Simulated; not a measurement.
# ZrO2 (Cubic zirconia, Fm-3m): largest Born charge in size, a third of the trace against volume, fitted and tested on a withheld row

The database entry behind the starting cell differs from later determinations by our own check (about 0.5 % short), so it need not match the best structure at ambient conditions.

System: ZrO2 (Cubic zirconia, Fm-3m), 2 O and 1 Zr in the cell. From the study “ZrO2 (Cubic zirconia, Fm-3m): zone-centre modes under pressure”.

Method: DFT PBE, scalar-relativistic, plane waves, PAW; PAW set soft_1. Settings shared by all rows: cutoff 420 eV, 8×8×8 k-mesh. Only the zone centre was solved, so an instability at another wavevector cannot show here.

Each row is one cell with its response, relaxed at fixed volume as far as symmetry leaves anything free; energies are extrapolated to zero smearing, and E0 is that at rest; shape and atoms are relaxed in each cell where symmetry leaves them free.

Results; the value marked ? is withheld:

| volume (Å³/atom) | largest Born charge in size, a third of the trace (e) |
| --- | --- |
| 10.042 | 5.7772 |
| 10.265 | 5.7694 |
| 10.488 | 5.7628 |
| 10.712 | ? |
| 10.935 | 5.7535 |
| 11.046 | 5.7519 |
| 11.158 | 5.7506 |
| 11.381 | 5.7488 |
| 11.604 | 5.7481 |
| 11.827 | 5.7483 |

Fit the rows given and predict the largest Born charge in size, a third of the trace at volume = 10.712 Å³/atom.

**Law.** No simple law fixes how Z* follows the volume; over a few percent its logarithm is smooth, so a cubic in u = ln(V/11.046) is fitted. In symbols, ln Z* = c0 + c1 u + c2 u² + c3 u³, with largest Born charge in size, a third of the trace in e.

**Fit.** Least squares on 9 rows gives c0 = 1.74953, c1 = -0.024778, c2 = 0.229067 and c3 = 0.054115.

| volume (Å³/atom) | ln Z* | computed | fit | computed − fit |
| --- | --- | --- | --- | --- |
| 10.042 | 1.7539 | 5.7772 | 5.77723 | -0.00003 |
| 10.265 | 1.7526 | 5.7694 | 5.76934 | 0.00006 |
| 10.488 | 1.7514 | 5.7628 | 5.76279 | 0.00001 |
| 10.935 | 1.7498 | 5.7535 | 5.75347 | 0.00003 |
| 11.046 | 1.7495 | 5.7519 | 5.75190 | 0.00000 |
| 11.158 | 1.7493 | 5.7506 | 5.75060 | 0.00000 |
| 11.381 | 1.7490 | 5.7488 | 5.74883 | -0.00003 |
| 11.604 | 1.7489 | 5.7481 | 5.74811 | -0.00001 |
| 11.827 | 1.7489 | 5.7483 | 5.74841 | -0.00011 |

At u = 0 the slope d ln Z* / d ln V is -0.0248, so Z* falls as the cell expands.

**Prediction.** At volume = 10.712 Å³/atom, the fit gives ln Z* = 1.7505, so the law predicts 5.75751 e. The computed value is 5.7576 e, 0.00009 above the prediction (under 0.1 % of it). The row lies between fitted rows, so this is an interpolation.

Wall times in the study that this comes from, which may hold more runs than are used here (PBE, ZrO2, 3 atoms, k-mesh 8×8×8, cutoff 420 eV), all on 4 threads of Intel Xeon Platinum 8581C at 2.30GHz (Emerald Rapids), shared host:

| run | runs | wall time |
| --- | --- | --- |
| cell relaxation | 2 | 1.3 to 1.8 s each |
| DFPT phonons and Raman tensors | 1 | 49 s |
| SCF | 9 | 0.27 to 2.2 s each |
| DFPT phonons | 9 | 3.6 to 6.9 s each |

[Hosts, paths, dates, database ids (printed as entryN), source tags and the programs' standing remarks are cut or masked in the printed files.]
